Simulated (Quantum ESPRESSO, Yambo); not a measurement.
BaS (Fm-3m), treated twice.

```xyz
2
Lattice="0.0000 3.1938 3.1937 3.1937 0.0000 3.1937 3.1937 3.1938 0.0000" Properties=species:S:1:pos:R:3 pbc="T T T"
Ba    0.0000    0.0000    0.0000
S     3.1937    3.1937    3.1937
```

The cell and positions come from the Crystallography Open Database and are kept as given unless a step says otherwise. Spin-orbit coupling is left out unless a run names it.

The first (Yambo, G0W0 on PBE, norm-conserving files, 4×4×4 mesh, 104 bands, screening to 122.5 eV, Godby-Needs plasmon pole) moved the gap on the mesh from 2.15 eV to 3.48 eV.

**Question.** What gap does the second give (Yambo, evGW0 on PBE, norm-conserving files, 4×4×4 mesh, 104 bands, screening to 122.5 eV, Godby-Needs plasmon pole, carried to self-consistency)?

3.62 eV, that is +0.14 eV from the first. Updating the levels in G widens the gap a little.

The many-body steps are scalar-relativistic: spin-orbit coupling is not in them.

Wall times in the study that this comes from, which may hold more runs than are used here (PBE, BaS, 2 atoms, cutoff 40 Ry), all on 4 MPI ranks of Intel Xeon Platinum 8259CL at 2.50GHz (Skylake/Cascade Lake), shared host:

| program | run | k-mesh | bands | wall time |
| --- | --- | --- | --- | --- |
| Quantum ESPRESSO's pw.x | SCF | 6×6×6 | – | 4.2 s |
| Quantum ESPRESSO's pw.x | states at fixed density | 4×4×4 | 104 | 5.2 s |

Each time is that of one step. Some steps read the files of earlier runs, which need not all be listed here.

[Paths, hosts, dates, memory and timing lines, banners, echoed tables and standing remarks are left out of the program output.]

[Logs are printed without paths, hosts, clocks, repeated set-up lines and the standing remarks that a program may print on its own settings, such as how far it seeks lower states.]

[Runs of the session that timed out or met a known fault of the program may be left out.]

[Hosts, paths, dates, database ids (printed as entryN), source tags and the programs' standing remarks are cut or masked in the printed files.]

[This study's Quantum ESPRESSO runs used version 7.5.]
